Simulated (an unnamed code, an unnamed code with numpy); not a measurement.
## RaF2: gap shift against temperature, fitted and tested on a withheld row

The database entry behind the starting cell is an old determination (1936), so it need not match the best structure at ambient conditions.

System: RaF2, 1 Ra and 2 F in the cell, space group Fm-3m. Cell as run: a = 4.503, b = 4.503, c = 4.503 Å, angles 60.0, 60.0, 60.0°, 3 atoms. From the study “RaF2: the band gap under zero-point and thermal motion”.

Method: DFT PBEsol, scalar-relativistic, plane waves, PAW (unnamed code). Settings shared by all rows: cutoff 540 eV. Spin–orbit coupling is left out, which can shift and split bands of the heavier elements.

Zone-centre optical modes alone, quadratic order.

Results; the value marked ? is withheld:

```tsv
temperature (K)	gap shift (meV)
0	-25.1
100	-27.2
200	?
300	-51.2
400	-65.8
```

Choose a law, fit it, and give the withheld gap shift (temperature = 200 K).

**Law.** Each mode shifts a level in proportion to n + 1/2, with n its Bose–Einstein occupation. With one effective oscillator the shift is a straight line in n = 1/(exp(Θ/T) − 1); trying Θ in steps of 10 K on the rows given, the residuals are least at Θ = 320 K. In symbols, ΔE = c0 + c1 n, with gap shift in meV.

**Fit.** Least squares on 4 rows: the means are 0.345804 for n and -42.325 for the value; the sums about the means are Sxx = 0.464655 and Sxy = -23.1693. So c1 = Sxy/Sxx = -49.864 and c0 = -42.325 − c1 × 0.345804 = -25.082.

```tsv
temperature (K)	n	computed	fit	computed − fit
0	0	-25.1	-25.08	-0.02
100	0.042494	-27.2	-27.20	0.00
300	0.52475	-51.2	-51.25	0.05
400	0.81597	-65.8	-65.77	-0.03
```

With one oscillator the zero-point shift would be half of c1, -24.9 meV; the intercept gives -25.1 meV.

**Prediction.** At temperature = 200 K, n = 0.25297, so the law predicts -37.70 meV. The computed value is -37.6 meV, 0.10 above the prediction (0.3 % of it). The row lies between fitted rows, so this is an interpolation. The miss is 3.2 times the rms residual of the fit, 0.03.

Wall times in the study that this comes from, which may hold more runs than are used here (unnamed code, PBEsol, RaF2, 3 atoms, k-mesh 6×6×6, cutoff 540 eV), all on 1 × NVIDIA GB200 with 16 threads of Arm Neoverse V2, shared host:

| run | dense mesh | runs | wall time |
| --- | --- | --- | --- |
| SCF | – | 2 | 1.5 to 2.6 s each |
| SCF, dense-mesh levels and bands, from a saved state | 12×12×12 | 1 | 1.9 s |
| SCF and states at listed k-points, from a saved state | – | 4 | 1.5 to 1.6 s each |
| DFPT phonons | – | 1 | 4 s |
| SCF and states at listed k-points | – | 4 | 1.8 to 2.3 s each |

Each time is that of one step. Some steps read the files of earlier runs, which need not all be listed here.

[Launcher and loader lines and one remark on files are left out of these logs.]

[Logs are printed without paths, hosts, clocks, repeated set-up lines and the standing remarks that a program may print on its own settings, such as how far it seeks lower states.]

[Hosts, paths, dates, database ids (printed as entryN), source tags and the programs' standing remarks are cut or masked in the printed files.]
